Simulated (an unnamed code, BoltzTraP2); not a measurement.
# Carriers in ZnCdSe2

How do electrons and holes move in ZnCdSe2? Find the band edges, their curvature and the transport coefficients against doping.

Calculated with the unnamed code; DFT PBEsol, scalar-relativistic, plane waves, PAW.

**1. Starting point**

The structure is trigonal, space group P3m1 (No. 156). The conventional cell has a = 4.225 Å, b = 4.225 Å, c = 6.925 Å, α = 90.00°, β = 90.00°, γ = 120.00°. Zn has 4 Se at 2.48 to 2.55 Å nearest. Cd has 4 Se at 2.64 to 2.69 Å nearest. Nearest to Se lie 3 Zn at 2.55 Å and 1 Cd at 2.69 Å. Se has 1 Zn at 2.48 Å and 3 Cd at 2.64 Å nearest. Farther neighbours and most contacts between anions are not listed.

**2. A first look on a coarse mesh**

A coarse mesh with broad smearing shows cheaply whether there is a gap and how far the cell is from rest. The later settings follow from it.

The input, input.yaml:

```yaml
crystal:
  lattice:
    - [4.224969, 0.0, 0.0]
    - [-2.112484, 3.65893, 0.0]
    - [0.0, 0.0, 6.925334]
  atoms:
    - { symbol: Zn, position: [0.0, 0.0, 0.000126] }
    - { symbol: Cd, position: [0.666667, 0.333333, 0.497138] }
    - { symbol: Se, position: [0.666667, 0.333333, 0.10854] }
    - { symbol: Se, position: [0.0, 0.0, 0.642196] }
kpoints:
  mp_grid: { grid: [6, 6, 4] }
hamiltonian:
  xc: pbesol
scf:
  occupations: { method: gaussian, width: 0.1 }
output:
  forces: true
  stress: true
  eigenvalues: true
```

Run with:

```console
> dft run input.yaml --threads 2 --pin off --max-ram 5120MiB --backend cpu --events-out ev --progress --plain --runs-dir out
```

Numbers of over 12 decimals in the logs are rounded to 6 here.

The log of the run:

```text
Warning: the atoms were moved onto the symmetric positions of the space group found under crystal.symmetry.tolerance 1.0e-5 (fractional; no operation is sought that the atoms, as they stand in a round, miss by more than twice it, and no atom is moved by as much as it), and the run uses the moved positions. Before a round's move an operation carried an atom to 2.11e-6 Å from where it should land, the largest such dist [...]
Engine: dft, x86_64-unknown-linux-gnu
Pseudopotentials: kind: paw
Pseudopotential: Zn, paw, valence charge 12, recommended cutoff 420 eV (normal), Zn.paw
Pseudopotential: Cd, paw, valence charge 20, recommended cutoff 420 eV (normal), Cd.paw
Pseudopotential: Se, paw, valence charge 16, recommended cutoff 420 eV (normal), Se.paw
Functional definition: PBEsol
  exchange = pbesol_x
  correlation = pbesol_c
Crystal: 4 atoms, lattice volume = 107.058 Å³
Basis set: ecut = 420 eV, 2093 PW (Γ), exchange–correlation on 60×60×96 points (8 copies of the dense FFT grid, shifted against one another)
Bands: 39, of which v1, the nominal top of the filled ones, is band 32 counted from 1 (31 counted from 0)
Symmetry: 6 space group operations
Space group: P3m1 (ITA 156), of the structure as read, at distance tolerance 4.7e-5 Å
k-points: 24 of 144 (time reversal used)
Non-local potential: Zn, projectors of the file, l = 0: 2, l = 1: 2, l = 2: 3, l = 3: 1
Non-local potential: Cd, projectors of the file, l = 0: 3, l = 1: 2, l = 2: 2, l = 3: 1
Non-local potential: Se, projectors of the file, l = 0: 2, l = 1: 2, l = 2: 3, l = 3: 1
PAW form: soft (Blöchl's): semilocal exchange-correlation on the pseudo side does not see the compensation charge
PAW frozen core: Zn, regenerated for the run's functional, and the local potential with it (the file was generated under x = pbe(κ = 0.804, μ = 0.219515), c = pbe(β = 0.066725))
PAW frozen core: Cd, regenerated for the run's functional, and the local potential with it (the file was generated under x = pbe(κ = 0.804, μ = 0.219515), c = pbe(β = 0.066725))
PAW frozen core: Se, regenerated for the run's functional, and the local potential with it (the file was generated under x = pbe(κ = 0.804, μ = 0.219515), c = pbe(β = 0.066725))
PAW one-centre angular grid: Zn, 590 points (default); XC on 64 Gauss nodes
PAW one-centre angular grid: Cd, 590 points (default); XC on 64 Gauss nodes
PAW one-centre angular grid: Se, 590 points (default); XC on 64 Gauss nodes
Initial density: superposition of atomic densities (neutral atoms: chi_scale 0, normalization atom), corrected by the library's trained network
Initial wavefunctions: pseudopotential atomic-orbital guess
Functional: x = pbesol(κ = 0.804, μ = 0.123457), c = pbesol(β = 0.046)
SCF iter   1: F=—  HF=-22315.689919 eV  |F-HF|=—  |Δ(HF+E_count)|=         —  Δρ=3.80e-3  dr2=1.85e-2  ethr=1.77e-3  ⟨swp⟩=6.1  Hψ=3462  notcnv=0
preconditioner: auto → Resta (q_TF=auto, 2.504 Å⁻¹)  ε∞=4.6  [insulator: Δε(μ)=0.496 eV  Ē_g=11.296 eV  σ=0.100 eV  W_gap=1.00  n_scr=34 (ndim 8)  ℏωp=21.5 eV  f_vac=0.175  D(μ)=0.00/eV (n_scr^D=0)  ε∞_Penn≈4.6]
SCF iter   2: F=—  HF=-22315.685356 eV  |F-HF|=—  |Δ(HF+E_count)|=   4.56e-3  Δρ=1.46e-3  dr2=3.80e-3  ethr=2.89e-5  ⟨swp⟩=2.4  Hψ=1584  notcnv=0  defer=3
SCF iter   3: F=—  HF=-22315.684791 eV  |F-HF|=—  |Δ(HF+E_count)|=   5.65e-4  Δρ=8.19e-4  dr2=7.37e-4  ethr=5.94e-6  ⟨swp⟩=2.0  Hψ=1161  notcnv=0
automatic band count: iteration 3 solves 38 bands in place of 39: the levels show a gap, and the empty bands left out lie too high to hold charge; the band table lists the bands solved (type scf.n_extra_bands for more)
SCF iter   4: F=—  HF=-22315.684763 eV  |F-HF|=—  |Δ(HF+E_count)|=   2.82e-5  Δρ=3.65e-4  dr2=1.42e-4  ethr=1.15e-6  ⟨swp⟩=2.0  Hψ=1148  notcnv=0
SCF iter   5: F=—  HF=-22315.684806 eV  |F-HF|=—  |Δ(HF+E_count)|=   4.34e-5  Δρ=1.46e-4  dr2=3.43e-5  ethr=2.23e-7  ⟨swp⟩=2.0  Hψ=1161  notcnv=0
SCF iter   6: F=—  HF=-22315.684843 eV  |F-HF|=—  |Δ(HF+E_count)|=   3.68e-5  Δρ=4.06e-5  dr2=2.19e-6  ethr=5.35e-8  ⟨swp⟩=2.0  Hψ=1261  notcnv=0
SCF iter   7: F=—  HF=-22315.684847 eV  |F-HF|=—  |Δ(HF+E_count)|=   3.85e-6  Δρ=1.81e-5  dr2=3.84e-7  ethr=3.43e-9  ⟨swp⟩=2.0  Hψ=1631  notcnv=0
SCF iter   8: F=-22315.684848 eV  HF=-22315.684847 eV  |F-HF|=8.07e-8  |Δ(HF+E_count)|=   4.09e-7  Δρ=5.16e-6  dr2=3.59e-8  ethr=1.56e-10  ⟨swp⟩=7.5  Hψ=3975  notcnv=0
SCF 1 converged in 8 iterations: F = -22315.684848 eV  dr2 = 3.59e-8
  greatest PAW one-centre occupation: 1.000 electrons in one spin orbital (limit 2), on the Cd atom at site 1 (counted from 0), in its partial waves of l = 0
SCF converged after 8 iterations
Free energy (F): -22315.684848 eV
Harris-Foulkes:  -22315.684847 eV  (|F-HF|=8.07e-8)
Internal energy: -22315.684847 eV  (E = F + TS)
E sigma→0 (E₀):  -22315.684847 eV
Entropy (-TS):   -0.000001 eV (-0.000 meV/atom)
Fermi energy:    6.685208 eV
--- Per-component energies (eV) ---
  E_band       = -1316.788524
  E_kinetic    = 871.080747
  E_local      = -11033.084023  (includes V_loc(G=0)·N_el)
  E_nonlocal   = -532.166993
  E_hartree    = 5173.815180
  E_xc         = -515.805164
  E_vxc        = -467.144265  (∫ρ·V_xc dr)
  E_paw        = -9542.185011  (= ΣΔE_a)
  E_vpaw       = -503.105638  (= ΣTr[D̂ρ^β])
  E_aug_tail   = -0.001551  (compensation charges beyond the density's cutoff)
  E_ewald      = -6740.494247
  E_core_change = 3.156215  (= ΣΔE_core)
  E_smearing   = -0.000001  (= −TS)
  E_closure    = -0.000000  (closes the sum)
  Σ components = -22315.684848   (vs F -22315.684848, Δ=0.00e0)
--- Forces (eV/Å), atoms counted from 1 ---
  atom   1  Zn     0.00000000    -0.00000000     0.00875882
  atom   2  Cd    -0.00000000     0.00000000    -0.05242468
  atom   3  Se    -0.00000000     0.00000000     0.05912095
  atom   4  Se     0.00000000     0.00000000    -0.01547867
  max |Σ_I F_I| component: 2.36e-5 eV/Å
--- Stress (GPa, compression-positive) ---
       -3.056562       0.000000       0.000000
        0.000000      -3.056562       0.000000
        0.000000       0.000000      -2.923625
  P = ⅓ Tr σ = -3.0122 GPa (-30.122 kbar)
--- Band table (eV; the first three rows and the last of 24) ---
  k-point 0: bands = [... 28 lower, 5.5240, 6.2332, 6.4085, 6.4085, 6.9498, 8.5180, 12.0095, 12.0095, ... 2 higher]
  k-point 1: bands = [... 28 lower, 5.6109, 5.6109, 6.3016, 6.3016, 7.9450, 8.7120, 11.7957, 12.0911, ... 2 higher]
  k-point 2: bands = [... 28 lower, 5.7372, 5.7372, 6.1555, 6.1555, 8.3492, 9.0726, 11.5366, 12.2317, ... 2 higher]
  k-point 23: bands = [... 28 lower, 3.6664, 4.0520, 5.1367, 5.3259, 9.8344, 10.0599, 11.8632, 12.2808, ... 2 higher]
```

Wall time 4.5 s (2 threads of AMD EPYC 7R43, shared host); peak memory 0.42 GiB; 8.6 s of CPU time.

Numbers from this step:

* free energy: -22315.6848 eV
* pressure: -3.012 GPa
* energy per atom: -5578.9212 eV
* volume per atom: 26.76 Å³
* VBM k: 0, 0, 0
* CBM k: 0, 0, 0
* gap on the ground-state mesh: 0.5413 eV
* direct gap on the ground-state mesh: 0.5413 eV

Force by atom:

| atom | x (eV/Å) | y (eV/Å) | z (eV/Å) | size |
| --- | --- | --- | --- | --- |
| Zn1 | 0.0000 | 0.0000 | 0.0088 | 0.0088 |
| Cd2 | 0.0000 | 0.0000 | -0.0524 | 0.0524 |
| Se3 | 0.0000 | 0.0000 | 0.0591 | 0.0591 |
| Se4 | 0.0000 | 0.0000 | -0.0155 | 0.0155 |

The cell starts stretched (-3.0 GPa), and the mesh shows a gap of 0.54 eV.

**3. Relaxing the structure**

Band edges move by tens of meV for each per cent of volume, so cell and ions are relaxed before anything is read from the bands.

input.yaml, the sections that differ from step 2:

```yaml
kpoints:
  mp_grid: { grid: [12, 12, 6] }
scf:
  occupations: { method: gaussian, width: 0.02 }
output:
  forces: true
  stress: true
  eigenvalues: true
  write_density: true
  write_potential: true
  elf: true
  volumetric_format: npy
relax:
  adjacent_minimum: "off"
  f_tol: 0.005
  max_steps: 80
  cell: { stress_tol: 0.05 }
# crystal, hamiltonian: as in step 2
```

The log of the run:

```text
[...]
Crystal: 4 atoms, lattice volume = 107.058 Å³
Basis set: ecut = 420 eV, 2093 PW (Γ), exchange–correlation on 60×60×96 points (8 copies of the dense FFT grid, shifted against one another)
Bands: 39, of which v1, the nominal top of the filled ones, is band 32 counted from 1 (31 counted from 0)
Symmetry: 6 space group operations
[...]
k-points: 100 of 864 (time reversal used)
[...]
SCF iter   1: F=—  HF=-22315.696052 eV  |F-HF|=—  |Δ(HF+E_count)|=         —  Δρ=3.89e-3  dr2=1.96e-2  ethr=1.77e-3  ⟨swp⟩=6.4  Hψ=15075  notcnv=0
[...]
SCF iter   8: F=-22315.690642 eV  HF=-22315.690642 eV  |F-HF|=8.69e-8  |Δ(HF+E_count)|=   5.20e-7  Δρ=5.31e-6  dr2=3.88e-8  ethr=1.56e-10  ⟨swp⟩=12.1  Hψ=29031  notcnv=0
SCF 1 converged in 8 iterations: F = -22315.690642 eV  dr2 = 3.88e-8
[...]
relax step   1: F+E_penalty+E_count = -22315.69064204 eV  Δ(F+E_penalty+E_count) = +0.000e0 eV  max|allowed force component| = 5.786e-2 eV/Å  Δτ_max = 0.0000 Å  P = -3.015 GPa  Ω = 107.058 Å³  (8 SCF iters, dr2 threshold 1.00e-7 eV, accepted)
Crystal: 4 atoms, lattice volume = 99.820 Å³
Basis set: ecut = 420 eV, 1967 PW (Γ), exchange–correlation on 60×60×96 points (8 copies of the dense FFT grid, shifted against one another)
[...]
iter 1 solved again at ethr=1.48e-5 eV; its pass at ethr=3.10e-3 eV (dr2=9.46e-3 eV) is discarded
[...]
SCF iter   7: F=-22315.748371 eV  HF=-22315.748371 eV  |F-HF|=2.34e-7  |Δ(HF+E_count)|=   4.84e-6  Δρ=1.90e-5  dr2=3.78e-7  ethr=6.25e-10  ⟨swp⟩=6.8  Hψ=27348  notcnv=0
SCF 2 converged in 7 iterations: F = -22315.748371 eV  dr2 = 3.78e-7
relax step   2: F+E_penalty+E_count = -22315.74837141 eV  Δ(F+E_penalty+E_count) = -5.773e-2 eV  max|allowed force component| = 3.040e-1 eV/Å  Δτ_max = 0.0297 Å  P = +0.587 GPa  Ω = 99.820 Å³  energy of the carried Pulay correction = +1.582e-3 eV  (7 SCF iters, dr2 threshold 4.00e-7 eV, accepted)
Crystal: 4 atoms, lattice volume = 100.564 Å³
[...]
SCF iter   7: F=-22315.756966 eV  HF=-22315.756966 eV  |F-HF|=1.80e-8  |Δ(HF+E_count)|=   2.67e-7  Δρ=8.72e-6  dr2=7.77e-8  ethr=6.25e-10  ⟨swp⟩=9.0  Hψ=28270  notcnv=0
SCF 3 converged in 7 iterations: F = -22315.756966 eV  dr2 = 7.77e-8
  Residual-converged pass: ⟨swp⟩=1.0  Hψ=4300  notcnv=0  max |occ|·‖R‖ = 7.1e-9 eV (tolerance 1.0e-8 eV)  dr2=7.77e-8  dr2_onsite=2.55e-8  max |Δocc| = 7.4e-129
relax step   3: F+E_penalty+E_count = -22315.75696558 eV  Δ(F+E_penalty+E_count) = -8.594e-3 eV  max|allowed force component| = 8.025e-2 eV/Å  Δτ_max = 0.0355 Å  P = +0.007 GPa  Ω = 100.564 Å³  energy of the carried Pulay correction = +1.414e-3 eV  (7 SCF iters, dr2 threshold 4.00e-7 eV, accepted)
[...]
relax step   4: F+E_penalty+E_count = -22315.75759696 eV  Δ(F+E_penalty+E_count) = -6.314e-4 eV  max|allowed force component| = 3.502e-3 eV/Å  Δτ_max = 0.0087 Å  P = -0.022 GPa  Ω = 100.640 Å³  energy of the carried Pulay correction = +1.397e-3 eV  (5 SCF iters, dr2 threshold 4.00e-7 eV, accepted)
[...]
SCF iter   8: F=-22315.756180 eV  HF=-22315.756180 eV  |F-HF|=2.18e-11  |Δ(HF+E_count)|=  2.00e-10  Δρ=1.43e-7  dr2=2.29e-11  ethr=1.00e-12  ⟨swp⟩=4.2  Hψ=19388  notcnv=0
SCF 5 converged in 8 iterations: F = -22315.756180 eV  dr2 = 2.29e-11
relax step   5: F+E_penalty+E_count = -22315.75618015 eV  Δ(F+E_penalty+E_count) = +1.417e-3 eV  max|allowed force component| = 3.543e-3 eV/Å  Δτ_max = 0.0000 Å  P = -0.022 GPa  Ω = 100.640 Å³  stress off target by 2.78e-2 GPa  SCF on the basis re-selected at this cell (its energy is not comparable with the rows above)  (8 SCF iters)
basis re-selected at this cell: Δ(F+E_penalty+E_count) = +1.417e-3 eV, ΔP = -0.001 GPa vs the last step (what re-selecting the basis moved, of the pressure what is left beyond the Pulay correction that the steps carried, after the strain that the cell walked since its last selection, with what the two solves' SCF thresholds leave and, on support functions, any second-order correction that the steps lacked; it is no m [...]
SCF converged after 8 iterations
Free energy (F): -22315.756180 eV
[...]
Internal energy: -22315.756180 eV  (E = F + TS)
E sigma→0 (E₀):  -22315.756180 eV
Fermi energy:    7.625678 eV
[...]
--- Forces (eV/Å), atoms counted from 1 ---
  atom   1  Zn     0.00000000     0.00000000     0.00040009
  atom   2  Cd    -0.00000000    -0.00000000    -0.00354311
  atom   3  Se    -0.00000000    -0.00000000     0.00249059
  atom   4  Se     0.00000000     0.00000000     0.00065244
  max |Σ_I F_I| component: 4.99e-9 eV/Å
--- Stress (GPa, compression-positive) ---
       -0.027799      -0.000000       0.000000
       -0.000000      -0.027799       0.000000
        0.000000       0.000000      -0.011064
  P = ⅓ Tr σ = -0.0222 GPa (-0.222 kbar)
--- Band table (eV; the first three rows and the last of 100) ---
  k-point 0: bands = [... 28 lower, 6.2848, 7.0331, 7.2971, 7.2971, 7.9538, 9.5264, 12.8687, 12.8687, ... 3 higher]
  k-point 1: bands = [... 28 lower, 6.3271, 6.3271, 7.2428, 7.2428, 8.5839, 9.6130, 12.8286, 12.9061, ... 3 higher]
  k-point 2: bands = [... 28 lower, 6.4304, 6.4304, 7.1157, 7.1157, 9.1652, 9.9164, 12.4998, 13.0086, ... 3 higher]
  k-point 99: bands = [... 28 lower, 4.1851, 4.7074, 5.8440, 5.9909, 10.7594, 10.9195, 12.6179, 13.2096, ... 3 higher]
--- Relaxed structure (4 steps of the walk, 4 accepted, 1 SCFs on fresh bases) ---
  F+E_penalty+E_count = -22315.75618015 eV   max|allowed force component| = 3.543e-3 eV/Å   (the final SCF, on the basis selected at the relaxed cell)
  cell:  # Å, volume = 100.6397 Å³
    - [4.124859, -2.8183504085043145e-7, -8.78597575297392e-18]
    - [-2.062429, 3.572233, 8.785975752973929e-18]
    - [-1.440148276377655e-17, 8.314701262390134e-18, 6.829994]
  atoms:
    - { symbol: Zn, position: [-2.7691740120787184e-17, 1.8439890405504083e-17, 0.00117834] }
    - { symbol: Cd, position: [0.666667, 0.333333, 0.493446] }
    - { symbol: Se, position: [0.666667, 0.333333, 0.109256] }
    - { symbol: Se, position: [-2.7638896043645943e-17, 1.8387046328362842e-17, 0.644119] }
```

Elapsed: 1.8 min, on 2 threads; peak memory 0.68 GiB.

The steps of the relaxation:

| step | energy less that of the first step (eV) | largest force component (eV/Å) | pressure (GPa) | volume (Å³) |
| --- | --- | --- | --- | --- |
| 1 | 0.0000 | 0.0579 | -3.01 | 107.06 |
| 2 | -0.0577 | 0.3040 | 0.59 | 99.82 |
| 3 | -0.0663 | 0.0803 | 0.01 | 100.56 |
| 4 | -0.0670 | 0.0035 | -0.02 | 100.64 |
| 5* | -0.0655 | 0.0035 | -0.02 | 100.64 |

Relaxation steps marked * repeat the geometry before them on a plane-wave basis chosen anew for their cell, so energy and pressure can jump there.

Forces are held to the 6 operations that the run works with; a distortion that breaks them can't arise in this run.

| conventional cell, symmetrised | before | after | change |
| --- | --- | --- | --- |
| a (Å) | 4.225 | 4.125 | -2.4 % |
| b (Å) | 4.225 | 4.125 | -2.4 % |
| c (Å) | 6.925 | 6.830 | -1.4 % |
| volume (Å³/atom) | 26.76 | 25.16 | -6.0 % |

The atoms that moved most (Å, as changes of fractional coordinates times the final cell):

| atom | dx | dy | dz | length |
| --- | --- | --- | --- | --- |
| Cd2 | 0.000 | 0.000 | -0.025 | 0.025 |
| Se4 | 0.000 | 0.000 | 0.013 | 0.013 |
| Zn1 | 0.000 | 0.000 | 0.007 | 0.007 |

The relaxed structure:

```cif
data_structure
_symmetry_space_group_name_H-M 'P 1'
_symmetry_Int_Tables_number 1
_cell_length_a 4.1249
_cell_length_b 4.1249
_cell_length_c 6.8300
_cell_angle_alpha 90.000
_cell_angle_beta 90.000
_cell_angle_gamma 120.000
_cell_volume 100.64
loop_
_atom_site_label
_atom_site_type_symbol
_atom_site_fract_x
_atom_site_fract_y
_atom_site_fract_z
_atom_site_occupancy
Zn1 Zn 0.00000 0.00000 0.00118 1
Cd2 Cd 0.66667 0.33333 0.49345 1
Se3 Se 0.66667 0.33333 0.10926 1
Se4 Se 0.00000 0.00000 0.64412 1
```

This step gave:

| Property | Result |
| --- | --- |
| free energy | -22315.7562 eV |
| pressure | -0.02222 GPa |
| energy per atom | -5578.9390 eV |
| volume per atom | 25.16 Å³ |
| gap on the ground-state mesh | 0.6567 eV |
| direct gap on the ground-state mesh | 0.6567 eV |

Valence density in the ac plane at fractional y = 0.000, with atoms of Zn and Se within 0.2 Å of it. It is the smooth field of the valence electrons, not physical close to the nuclei.

Ten steps, logarithmic in the rise over the least value, from '0' (0 e/Å³) to '9' (36 e/Å³), each cell a mean:
```
86310000000147
54210000000124
21100000000011
11100000000011
22100000000112
43210000000123
76310000001246
98421000001258
97421000001258
65211000001235
32110000001122
11100000000011
00000000000000
00000000000000
00000000000000
00000000000000
00000000000000
00000000000000
00000000000000
11000011000011
32110111100123
86210001001146
98310000001258
```
Columns run along a (4.1 Å), rows up along c (6.8 Å). Atoms in or near the plane, at fractional coordinates: Zn at (0.00, 0.00), Se at (0.00, 0.64).

ELF in the ac plane at fractional y = 0.000, with atoms of Zn and Se within 0.2 Å of it. It is the smooth field of the valence electrons, not physical close to the nuclei.

Ten even steps from '_' (0.00) to '@' (0.80), each cell a mean:
```
____..::::--======--::::____
__..::::::::::::::::::::..__
::::::::....______..::::::::
++++++==::________..::==++++
@@@@%%##==..______::++##@@@@
@@@@@@%%**--____..--##@@@@@@
++##@@@@##==..__::++%%@@%%**
..==@@@@%%==....::++@@@@##--
::++@@@@##==::..::++@@@@%%==
**%%@@@@**--....::==%%@@@@##
@@@@@@%%==::::::::::**%%@@@@
%%%%##++--::::::::::==**%%%%
****==--::::::::::::::--++**
::::::......::::::......::::
________............________
________....::::::..________
______..::--====--::..______
......::--++******==--......
....::--++**######**==::::..
::::::--++##%%%%%%##==::::::
....::::++##%%%%%%##==::::..
____..::==##%%%%##**--::..__
____..::--++####**++::::____
```
Columns run along a (4.1 Å), rows up along c (6.8 Å). Atoms in or near the plane, at fractional coordinates: Zn at (0.00, 0.00), Se at (0.00, 0.64).

Electrostatic potential energy in the ac plane at fractional y = 0.000, with atoms of Zn and Se within 0.2 Å of it. With pseudopotentials it is smooth inside the atoms' cores, unlike the true potential.

Ten even steps from '0' (-27 eV) to '9' (12 eV), each cell a mean:
```
00269999998500
01479999998720
45899999999875
78899999999988
66899999999976
34589999999743
65369999998535
76458999997446
76358999998446
54478988998634
44689888888854
77899888889987
99999988899999
99999999999999
99999999999999
99999999999999
99999999999999
99999999999999
89999999999999
66899988899876
12589988898742
00268999998510
00168999998400
```
Columns run along a (4.1 Å; values clipped at the 3rd and 97th percentile), rows up along c (6.8 Å). Atoms in or near the plane, at fractional coordinates: Zn at (0.00, 0.00), Se at (0.00, 0.64).

(Part 1 of 3 ends here.)

[Launcher and loader lines and one remark on files are left out of these logs.]

[Logs are printed without paths, hosts, clocks, repeated set-up lines and the standing remarks that a program may print on its own settings, such as how far it seeks lower states.]

[Hosts, paths, dates, database ids (printed as entryN), source tags and the programs' standing remarks are cut or masked in the printed files.]
